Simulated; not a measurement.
# BP: band edges, effective masses and transport

Aim: where do the bands of BP have their extrema, how heavy are electrons and holes, and what Seebeck coefficient follows?

Main program and level: unnamed code; DFT LDA, scalar-relativistic, plane waves, norm-conserving pseudopotentials.

## (1) Set-up

It takes space group F-43m (No. 216, cubic). The conventional cell has a = 4.538 Å, b = 4.538 Å, c = 4.538 Å, α = 90.00°, β = 90.00°, γ = 90.00°. B has 4 P at 1.97 Å nearest. P has 4 B at 1.97 Å nearest. Farther neighbours are not listed.

## (2) A first look on a coarse mesh

A coarse mesh with broad smearing shows cheaply whether there is a gap and how far the cell is from rest. The later settings follow from it.

The input, input.yaml:

```yaml
crystal:
  lattice:
    - [0.0, 2.269, 2.269]
    - [2.269, 0.0, 2.269]
    - [2.269, 2.269, 0.0]
  atoms:
    - { symbol: B, position: [0.0, 0.0, 0.0] }
    - { symbol: P, position: [0.75, 0.75, 0.75] }
kpoints:
  mp_grid: { grid: [6, 6, 6] }
hamiltonian:
  xc: lda
  pseudopotentials: { kind: nc }
scf:
  occupations: { method: gaussian, width: 0.05 }
output:
  forces: true
  stress: true
  eigenvalues: true
```

Started as:

```console
dft run input.yaml --threads 8 --pin off --max-ram 14336MiB --backend cpu --events-out ev --progress --plain --runs-dir out
```

The log of the run:

```text
Engine: dft, aarch64-unknown-linux-gnu
Pseudopotentials: kind: nc
Pseudopotential: B, nc, valence charge 3, recommended cutoff 1034.032677 eV (normal), B.nc.paw (PseudoDojo's, or run here from an input of PseudoDojo's)
Pseudopotential: P, nc, valence charge 5, recommended cutoff 653.07327 eV (normal), P.nc.paw (PseudoDojo's, or run here from an input of PseudoDojo's)
Functional definition: SPW92
  exchange = slater_x
  correlation = pw_c
Crystal: 2 atoms, lattice volume = 23.363 Å³
Basis set: ecut = 1034.032677 eV, 1807 PW (Γ)
Bands: 8, of which v1, the nominal top of the filled ones, is band 4 counted from 1 (3 counted from 0)
Symmetry: 24 space group operations
Space group: F-43m (ITA 216), of the structure as read, at distance tolerance 2.9e-5 Å
k-points: 16 of 216 (time reversal used)
Non-local potential: B, projectors of the file, l = 0: 2, l = 1: 2
Non-local potential: P, projectors of the file, l = 0: 2, l = 1: 2, l = 2: 2
Initial density: superposition of atomic densities (chi_scale 0.1, normalization cell, long waves kept (reshape's long-wave potential 0.00 eV rms))
Initial wavefunctions: pseudopotential atomic-orbital guess
Functional: x = slater, c = lda
SCF iter   1: F=—  HF=-271.435705 eV  |F-HF|=—  |Δ(HF+E_count)|=         —  Δρ=9.50e-2  dr2=2.38e0  ethr=3.10e-3  ⟨swp⟩=6.2  Hψ=1210  notcnv=0
preconditioner: auto → none  [insulator: Δε(μ)=2.115 eV  Ē_g=12.885 eV  σ=0.050 eV  W_gap=1.00  n_scr=0 (ndim 8)  ℏωp=21.7 eV  f_vac=0.000  D(μ)=0.00/eV (n_scr^D=0)  ε∞_Penn≈3.8]
SCF iter   2: F=—  HF=-270.664562 eV  |F-HF|=—  |Δ(HF+E_count)|=   7.71e-1  Δρ=3.04e-2  dr2=1.64e-1  ethr=3.10e-3  ⟨swp⟩=3.1  Hψ=432  notcnv=0
SCF iter   3: F=—  HF=-270.618510 eV  |F-HF|=—  |Δ(HF+E_count)|=   4.61e-2  Δρ=1.18e-2  dr2=1.99e-2  ethr=2.04e-3  ⟨swp⟩=3.0  Hψ=250  notcnv=0
SCF iter   4: F=—  HF=-270.613575 eV  |F-HF|=—  |Δ(HF+E_count)|=   4.93e-3  Δρ=1.55e-3  dr2=2.51e-4  ethr=2.49e-4  ⟨swp⟩=2.8  Hψ=221  notcnv=0
SCF iter   5: F=—  HF=-270.613570 eV  |F-HF|=—  |Δ(HF+E_count)|=   5.74e-6  Δρ=1.03e-4  dr2=1.74e-6  ethr=3.14e-6  ⟨swp⟩=1.9  Hψ=167  notcnv=0
SCF iter   6: F=—  HF=-270.613568 eV  |F-HF|=—  |Δ(HF+E_count)|=   1.24e-6  Δρ=8.62e-6  dr2=8.01e-9  ethr=1.25e-9  ⟨swp⟩=7.0  Hψ=773  notcnv=0
SCF iter   7: F=-270.613568 eV  HF=-270.613568 eV  |F-HF|=1.71e-11  |Δ(HF+E_count)|=   1.89e-9  Δρ=4.77e-7  dr2=4.60e-11  ethr=1.00e-10  ⟨swp⟩=2.4  Hψ=411  notcnv=0
SCF 1 converged in 7 iterations: F = -270.613568 eV  dr2 = 4.60e-11
SCF converged after 7 iterations
Free energy (F): -270.613568 eV
Harris-Foulkes:  -270.613568 eV  (|F-HF|=1.71e-11)
Internal energy: -270.613568 eV  (E = F + TS)
E sigma→0 (E₀):  -270.613568 eV
Fermi energy:    9.685661 eV
--- Per-component energies (eV) ---
  E_band       = 20.537497
  E_kinetic    = 127.011792
  E_local      = -68.093250  (includes V_loc(G=0)·N_el)
  E_nonlocal   = 29.198771
  E_hartree    = 17.129661
  E_xc         = -90.369024
  E_vxc        = -101.839095  (∫ρ·V_xc dr)
  E_ewald      = -285.491518
  E_smearing   = -0.000000  (= −TS)
  E_closure    = 0.000000  (closes the sum)
  Σ components = -270.613568   (vs F -270.613568, Δ=0.00e0)
--- Forces (eV/Å), atoms counted from 1 ---
  atom   1  B     -0.00000000     0.00000000     0.00000000
  atom   2  P      0.00000000     0.00000000    -0.00000000
  max |Σ_I F_I| component: 4.44e-16 eV/Å
--- Stress (GPa, compression-positive) ---
       -5.416258      -0.000000      -0.000000
        0.000000      -5.416258       0.000000
       -0.000000       0.000000      -5.416258
  P = ⅓ Tr σ = -5.4163 GPa (-54.163 kbar)
--- Band table (eV; the first three rows and the last of 16) ---
  k-point 0: bands = ["-6.3715", "9.0284", "9.0284", "9.0284", "12.4124", "12.4124", "12.4124", "16.3688"]
  k-point 1: bands = ["-5.8743", "6.2105", "8.3671", "8.3671", "13.0132", "13.3089", "13.3089", "17.6201"]
  k-point 2: bands = ["-4.4574", "2.3253", "7.5680", "7.5680", "12.9039", "13.8547", "13.8547", "18.9636"]
  k-point 15: bands = ["-1.3415", "0.9151", "3.7256", "3.8384", "12.8146", "13.3879", "18.0791", "18.6922"]
```

Elapsed: 0.25 s, on 8 threads of Arm Neoverse V2, shared host; peak memory 0.29 GiB.

A gap read on the k-mesh alone can miss the band edges.

Numbers from this step:

| Property | Result |
| --- | --- |
| free energy | -270.6136 eV |
| pressure | -5.416 GPa |
| energy per atom | -135.3068 eV |
| volume per atom | 11.68 Å³ |
| VBM k | 0, 0, 0 |
| CBM k | 0, -0.5, -0.5 |
| gap on the ground-state mesh | 1.315 eV |
| direct gap on the ground-state mesh | 3.384 eV |

The cell starts stretched (-5.4 GPa), and the mesh shows a gap of 1.31 eV.

## (3) Run at the given cell

The cell keeps its given size, so that the results do not carry the functional's error in volume. Symmetry or small forces leave the ions in place.

input.yaml, the sections that differ from step 2:

```yaml
kpoints:
  mp_grid: { grid: [10, 10, 10] }
scf:
  occupations: { method: gaussian, width: 0.02 }
output:
  forces: true
  stress: true
  eigenvalues: true
  populations: true
  write_density: true
  write_potential: true
  elf: true
  volumetric_format: npy
# crystal, hamiltonian: as in step 2
```

The log of the run:

```text
[...]
Crystal: 2 atoms, lattice volume = 23.363 Å³
Basis set: ecut = 1034.032677 eV, 1807 PW (Γ)
Bands: 8, of which v1, the nominal top of the filled ones, is band 4 counted from 1 (3 counted from 0)
Symmetry: 24 space group operations
[...]
k-points: 47 of 1000 (time reversal used)
[...]
SCF iter   1: F=—  HF=-271.446730 eV  |F-HF|=—  |Δ(HF+E_count)|=         —  Δρ=9.47e-2  dr2=2.37e0  ethr=3.10e-3  ⟨swp⟩=6.3  Hψ=3574  notcnv=0
[...]
SCF iter   7: F=-270.630795 eV  HF=-270.630795 eV  |F-HF|=3.04e-11  |Δ(HF+E_count)|=   1.98e-9  Δρ=5.21e-7  dr2=6.33e-11  ethr=1.03e-10  ⟨swp⟩=6.1  Hψ=1900  notcnv=0
SCF 1 converged in 7 iterations: F = -270.630795 eV  dr2 = 6.33e-11
SCF converged after 7 iterations
Free energy (F): -270.630795 eV
[...]
Internal energy: -270.630795 eV  (E = F + TS)
E sigma→0 (E₀):  -270.630795 eV
Fermi energy:    9.622665 eV
[...]
--- Stress (GPa, compression-positive) ---
       -5.535128      -0.000000      -0.000000
       -0.000000      -5.535128       0.000000
       -0.000000       0.000000      -5.535128
  P = ⅓ Tr σ = -5.5351 GPa (-55.351 kbar)
--- Band table (eV; the first three rows and the last of 47) ---
[...]
--- Löwdin populations: 2 sites ---
  site symbol       q [e]
     0      B      3.6537
     1      P      4.2902
  spilling = 0.007020 (of n_electrons = 8.000000)
```

Elapsed: 0.67 s, on 8 threads; peak memory 0.37 GiB.

Numbers from this step:

```
free energy                         : -270.6308 eV
pressure                            : -5.535 GPa
energy per atom                     : -135.3154 eV
CBM k                               : 0, 0.4, 0.4
gap on the ground-state mesh        : 1.201 eV
direct gap on the ground-state mesh : 3.387 eV
```

Electrostatic potential energy in the ac plane of a cell with a along [110], b along [-110] and c along [001] of the cube at fractional y = 0.000, with atoms of B and P within 0.2 Å of it. With pseudopotentials it is smooth inside the atoms' cores, unlike the true potential.

Ten even steps from '_' (-76 eV) to '@' (12 eV), each cell a mean:
```
--**@@@@@@@@@@%%==--**@@@@@@@@@@%%==
##%%@@@@@@@@@@@@%%##%%@@@@@@@@@@@@%%
@@@@@@@@@@@@@@@@@@@@@@@@@@@@@@@@@@@@
@@@@@@@@@@@@@@@@@@@@@@@@@@@@@@@@@@@@
@@@@@@@@@@@@@@@@@@@@@@@@@@@@@@@@@@@@
@@@@@@@@@@@@@@@@@@@@@@@@@@@@@@@@@@@@
@@@@@@%%##%%@@@@@@@@@@@@%%##%%@@@@@@
@@@@%%++--==##@@@@@@@@%%++--==##@@@@
@@@@##::____++%%@@@@@@##::____++%%@@
@@@@##--__..**%%@@@@@@##--__..**%%@@
**##%%##++**%%%%****##%%##++**%%%%**
..++%%@@%%@@@@##--..++%%@@%%@@@@##--
```
Columns run along a (6.4 Å; values clipped at the 3rd and 97th percentile), rows up along c (4.5 Å), edges of the conventional cell, whose origin can differ from the input's. Atoms in or near the plane, at fractional coordinates: B at (0.50, 0.00), B at (0.00, 0.00), P at (0.75, 0.25), P at (0.25, 0.25).

Valence density in the ac plane of a cell with a along [110], b along [-110] and c along [001] of the cube at fractional y = 0.000, with atoms of B and P within 0.2 Å of it. It is the smooth field of the valence electrons, not physical close to the nuclei.

Values in e/Å³, 7 rows by 16 columns, each cell a mean:
```
0.60 0.50 0.27 0.15 0.13 0.21 0.40 0.59 0.60 0.50 0.27 0.15 0.13 0.21 0.40 0.59
0.31 0.21 0.11 0.05 0.05 0.08 0.16 0.28 0.31 0.21 0.11 0.05 0.05 0.08 0.16 0.28
0.10 0.09 0.08 0.08 0.09 0.08 0.08 0.09 0.10 0.09 0.08 0.08 0.09 0.08 0.08 0.09
0.06 0.10 0.20 0.34 0.38 0.26 0.13 0.07 0.06 0.10 0.20 0.34 0.38 0.26 0.13 0.07
0.14 0.26 0.49 0.48 0.43 0.53 0.36 0.17 0.14 0.26 0.49 0.48 0.43 0.53 0.36 0.17
0.45 0.61 0.83 0.50 0.33 0.77 0.72 0.50 0.45 0.61 0.83 0.50 0.33 0.77 0.72 0.50
0.57 0.78 0.68 0.57 0.53 0.63 0.75 0.71 0.57 0.78 0.68 0.57 0.53 0.63 0.75 0.71
```
Columns run along a (6.4 Å), rows up along c (4.5 Å), edges of the conventional cell, whose origin can differ from the input's. Atoms in or near the plane, at fractional coordinates: B at (0.50, 0.00), B at (0.00, 0.00), P at (0.75, 0.25), P at (0.25, 0.25).

ELF in the ac plane of a cell with a along [110], b along [-110] and c along [001] of the cube at fractional y = 0.000, with atoms of B and P within 0.2 Å of it. It is the smooth field of the valence electrons, not physical close to the nuclei.

Ten even steps from '0' (0.02) to '9' (0.93), each cell a mean:
```
135423441135423441
543100245543100245
541000135541000135
210000012210000012
000010000000010000
001343200001343200
013676520013676520
135434542135434542
467300575467300575
689714997689714997
489968995489968995
048867871048867871
```
Columns run along a (6.4 Å), rows up along c (4.5 Å), edges of the conventional cell, whose origin can differ from the input's. Atoms in or near the plane, at fractional coordinates: B at (0.50, 0.00), B at (0.00, 0.00), P at (0.75, 0.25), P at (0.25, 0.25).

## (4) Band mesh and path

A mesh of 18×18×18 points at fixed density shows where the extrema lie and feeds the interpolation.

input.yaml, the sections that differ from step 3:

```yaml
kpoints:
  mp_grid: { grid: [10, 10, 10] }
  band_path:
    path:
      - [[0.0, 0.0, 0.0], [-0.5, -0.5, 0.0], [-0.375, -0.375, 0.25]]
      - [[-0.375, 0.0, 0.375], [0.0, 0.0, 0.0], [0.0, 0.0, 0.5], [-0.5, -0.25, 0.25], [-0.5, -0.5, 0.0]]
    npoints: 8
scf:
  occupations: { method: gaussian, width: 0.01 }
  n_extra_bands: 8
output:
  eigenvalues: true
  boltztrap: { nscf_kmesh: [18, 18, 18] }
checkpoint:
  read: start.run
  write: ck
  compress: false
  write_wavefunctions: false
  write_every: 100000
# crystal, hamiltonian: as in step 3
```

The log of the run:

```text
[...]
Crystal: 2 atoms, lattice volume = 23.363 Å³
Basis set: ecut = 1034.032677 eV, 1807 PW (Γ)
Bands: 12, of which v1, the nominal top of the filled ones, is band 4 counted from 1 (3 counted from 0)
Symmetry: 24 space group operations
[...]
k-points: 47 of 1000 (time reversal used)
[...]
Stability of the state it starts from, as read at its close in the unpolarized treatment: not read negative (Ritz values of 1 − χ₀K, real part plus size of imaginary part, from 1.0 to 1.2, by its mixing steps under the symmetry group of the SCF that read it)
[...]
iter 1 solved again at ethr=2.88e-6 eV; its pass at ethr=3.10e-3 eV (dr2=2.31e-4 eV) is discarded
SCF iter   1: F=—  HF=-270.630795 eV  |F-HF|=—  |Δ(HF+E_count)|=         —  Δρ=2.40e-6  dr2=7.41e-10  ethr=2.88e-6  ⟨swp⟩=2.9  Hψ=6022  notcnv=0
eigensolver tolerance schedule: the retry pair's looser diagonalisation over-reported the residual by 311227.84 of it (diagonalisation noise at an unbounded share of the residual, at the tolerance the schedule requests for it); recorded, not acted on — ethr = c·dr2/N_el stays at c = 1.0e-1
[...]
SCF iter   2: F=—  HF=-270.630795 eV  |F-HF|=—  |Δ(HF+E_count)|=   3.16e-7  Δρ=1.02e-6  dr2=1.14e-10  ethr=9.26e-12  ⟨swp⟩=5.3  Hψ=2587  notcnv=0
SCF iter   3: F=-270.630795 eV  HF=-270.630795 eV  |F-HF|=1.59e-12  |Δ(HF+E_count)|=  1.26e-11  Δρ=6.20e-7  dr2=3.54e-11  ethr=1.42e-12  ⟨swp⟩=1.0  Hψ=1323  notcnv=0
SCF 1 converged in 3 iterations: F = -270.630795 eV  dr2 = 3.54e-11
NSCF: frozen V_eff on 50 k-points
[...]
SCF converged after 3 iterations
Free energy (F): -270.630795 eV
[...]
Internal energy: -270.630795 eV  (E = F + TS)
E sigma→0 (E₀):  -270.630795 eV
Fermi energy:    9.622757 eV
[...]
--- Band table (eV; the first three rows and the last of 47) ---
  k-point 0: bands = [-6.3751, 9.0223, 9.0223, 9.0223, 12.4091, 12.4091, 12.4091, 16.3631, ... 4 higher]
  k-point 1: bands = [-6.1951, 7.7323, 8.7295, 8.7295, 12.8133, 12.8133, 12.8298, 16.8765, ... 4 higher]
  k-point 2: bands = [-5.6620, 5.4019, 8.1738, 8.1738, 13.0244, 13.5256, 13.5256, 18.0013, ... 4 higher]
  k-point 46: bands = [-1.2991, 1.0140, 3.4876, 3.6480, 13.5724, 14.3469, 17.2234, 17.6040, ... 4 higher]
```

The job ended after 2 s (8 threads; peak memory 0.35 GiB; 14 s of CPU time).

The electronic bands at the labelled points (eV, zero at the Fermi level of the run; v1 is the highest filled band, c1 the lowest empty one):

```tsv
point	v3	v2	v1	c1	c2	c3
Γ	-0.60	-0.60	-0.60	2.79	2.79	2.79
halfway	-4.24	-3.32	-3.32	1.17	4.29	7.05
X	-9.09	-4.70	-4.70	0.72	0.96	11.34
halfway	-8.96	-5.66	-4.55	0.99	2.33	10.62
U	-8.66	-6.84	-4.09	1.50	5.32	9.03
jump to K	-8.66	-6.84	-4.09	1.50	5.32	9.03
halfway	-5.47	-4.47	-1.68	3.92	4.46	5.49
Γ	-0.60	-0.60	-0.60	2.79	2.79	2.79
halfway	-5.42	-1.71	-1.71	3.37	4.13	4.13
L	-9.61	-2.35	-2.35	3.17	4.08	4.08
halfway	-9.01	-5.10	-3.71	3.52	4.57	7.64
W	-8.54	-6.28	-6.09	4.65	6.07	6.56
halfway	-8.86	-5.52	-5.47	2.26	2.68	9.53
X	-9.09	-4.70	-4.70	0.72	0.96	11.34
```

The electronic bands as a text plot (rows in eV, shown from -8.6 to 2.8 only):

```
    2.5 |++            +    ++        ++                     +
    2.1 |  ++     +        +                                 ++
    1.6 |    +            +                                   ++
    1.1 |     ++   +++++++                                     ++
    0.7 |       +++++++                                         +
    0.2 |
   -0.3 |
   -0.8 |**                        ******
   -1.2 |                        **  *  ****
   -1.7 |  **                   *           *
   -2.2 |                     **   **        *****
   -2.7 |    *                     **    **       ***
   -3.1 |    ***            **   **                 **
   -3.6 |                  *                          *
   -4.1 |     ****       **      **        *         *
   -4.6 |         *******       *                      *        *
   -5.0 |             *                               * *     **
   -5.5 |       **     *      ***           *            *   *
   -6.0 |               *                              *  ***
   -6.5 |                *  ****                        ***
   -6.9 |         *       **                 **
   -7.4 |                   **
   -7.9 |
   -8.4 |          **      *                   *        ****
         Γ           X  U|K            Γ         L        W     X
```

On this path the gap is indirect, 1.21 eV, with the valence top at Γ and the conduction bottom between Γ and X. The least direct gap is 3.39 eV.

## (5) Search between mesh points

An extremum need not lie on a mesh point. Small steps around each candidate give slope and curvature, and a Newton step moves towards the true extremum.

input.yaml, the sections that differ from step 4:

```yaml
kpoints:
  mp_grid: { grid: [10, 10, 10] }
output:
  eigenvalues: true
  eigenstates:
    kpoints:
      - [0.0, 0.388888889, 0.388888889]
      - [0.0, 0.41294515, 0.41294515]
      - [0.024056261, 0.388888889, 0.41294515]
      - [0.024056261, 0.41294515, 0.388888889]
      - [0.017010345, 0.405899234, 0.42290958]
      - [-0.017010345, 0.405899234, 0.388888889]
      - [0.017010345, 0.42290958, 0.405899234]
      - [-0.017010345, 0.388888889, 0.405899234]
      - [0.034020691, 0.405899234, 0.405899234]
      - [0.0, 0.371878543, 0.405899234]
      - [0.0, 0.364832628, 0.364832628]
      - [-0.024056261, 0.388888889, 0.364832628]
      - [-0.024056261, 0.364832628, 0.388888889]
      - [-0.017010345, 0.371878543, 0.354868198]
      - [0.017010345, 0.371878543, 0.388888889]
      - [-0.017010345, 0.354868198, 0.371878543]
      - [0.017010345, 0.388888889, 0.371878543]
      - [-0.034020691, 0.371878543, 0.371878543]
      - [0.0, 0.405899234, 0.371878543]
# crystal, hamiltonian, scf, checkpoint: as in step 4
```

The log of the run:

```text
[...]
Crystal: 2 atoms, lattice volume = 23.363 Å³
Basis set: ecut = 1034.032677 eV, 1807 PW (Γ)
Bands: 12, of which v1, the nominal top of the filled ones, is band 4 counted from 1 (3 counted from 0)
Symmetry: 24 space group operations
[...]
k-points: 47 of 1000 (time reversal used)
[...]
SCF iter   3: F=-270.630795 eV  HF=-270.630795 eV  |F-HF|=1.59e-12  |Δ(HF+E_count)|=  1.26e-11  Δρ=6.20e-7  dr2=3.54e-11  ethr=1.42e-12  ⟨swp⟩=1.0  Hψ=1323  notcnv=0
SCF 1 converged in 3 iterations: F = -270.630795 eV  dr2 = 3.54e-11
[...]
SCF converged after 3 iterations
Free energy (F): -270.630795 eV
[...]
Internal energy: -270.630795 eV  (E = F + TS)
E sigma→0 (E₀):  -270.630795 eV
Fermi energy:    9.622757 eV
[...]
--- Band table (eV; the first three rows and the last of 47) ---
  k-point 0: bands = [-6.3751, 9.0223, 9.0223, 9.0223, 12.4091, 12.4091, 12.4091, 16.3631, ... 4 higher]
  k-point 1: bands = [-6.1951, 7.7323, 8.7295, 8.7295, 12.8133, 12.8133, 12.8298, 16.8765, ... 4 higher]
  k-point 2: bands = [-5.6620, 5.4019, 8.1738, 8.1738, 13.0244, 13.5256, 13.5256, 18.0013, ... 4 higher]
  k-point 46: bands = [-1.2991, 1.0140, 3.4876, 3.6480, 13.5724, 14.3469, 17.2234, 17.6040, ... 4 higher]
```

It took 0.74 s on 8 threads; peak memory 0.35 GiB.

## (6) Search between mesh points

input.yaml, the sections that differ from step 5:

```yaml
output:
  eigenvalues: true
  eigenstates:
    kpoints:
      - [0.0, 0.411236189, 0.411236189]
      - [0.0, 0.419254943, 0.419254943]
      - [0.008018754, 0.411236189, 0.419254943]
      - [0.008018754, 0.419254943, 0.411236189]
      - [0.005670115, 0.416906305, 0.42257642]
      - [-0.005670115, 0.416906305, 0.411236189]
      - [0.005670115, 0.42257642, 0.416906305]
      - [-0.005670115, 0.411236189, 0.416906305]
      - [0.01134023, 0.416906305, 0.416906305]
      - [0.0, 0.405566074, 0.416906305]
      - [0.0, 0.403217436, 0.403217436]
      - [-0.008018754, 0.411236189, 0.403217436]
      - [-0.008018754, 0.403217436, 0.411236189]
      - [-0.005670115, 0.405566074, 0.399895959]
      - [0.005670115, 0.405566074, 0.411236189]
      - [-0.005670115, 0.399895959, 0.405566074]
      - [0.005670115, 0.411236189, 0.405566074]
      - [-0.01134023, 0.405566074, 0.405566074]
      - [0.0, 0.416906305, 0.405566074]
# crystal, kpoints, hamiltonian, scf, checkpoint: as in step 5
```

The log of the run:

```text
[...]
Crystal: 2 atoms, lattice volume = 23.363 Å³
Basis set: ecut = 1034.032677 eV, 1807 PW (Γ)
Bands: 12, of which v1, the nominal top of the filled ones, is band 4 counted from 1 (3 counted from 0)
Symmetry: 24 space group operations
[...]
k-points: 47 of 1000 (time reversal used)
[...]
Fermi energy:    9.622757 eV
[...]
--- Band table (eV; the first three rows and the last of 47) ---
  k-point 0: bands = [-6.3751, 9.0223, 9.0223, 9.0223, 12.4091, 12.4091, 12.4091, 16.3631, ... 4 higher]
  k-point 1: bands = [-6.1951, 7.7323, 8.7295, 8.7295, 12.8133, 12.8133, 12.8298, 16.8765, ... 4 higher]
  k-point 2: bands = [-5.6620, 5.4019, 8.1738, 8.1738, 13.0244, 13.5256, 13.5256, 18.0013, ... 4 higher]
  k-point 46: bands = [-1.2991, 1.0140, 3.4876, 3.6480, 13.5724, 14.3469, 17.2234, 17.6040, ... 4 higher]
[key lines of the parts left out:]
SCF converged after 3 iterations
Free energy (F): -270.630795 eV
```

The job ended after 0.75 s (8 threads; peak memory 0.35 GiB; 4.9 s of CPU time).

[end of part 1 of 2]

[Launcher and loader lines and one remark on files are left out of these logs.]

[Logs are printed without paths, hosts, clocks, repeated set-up lines and the standing remarks that a program may print on its own settings, such as how far it seeks lower states.]

[Hosts, paths, dates, database ids (printed as entryN), source tags and the programs' standing remarks are cut or masked in the printed files.]
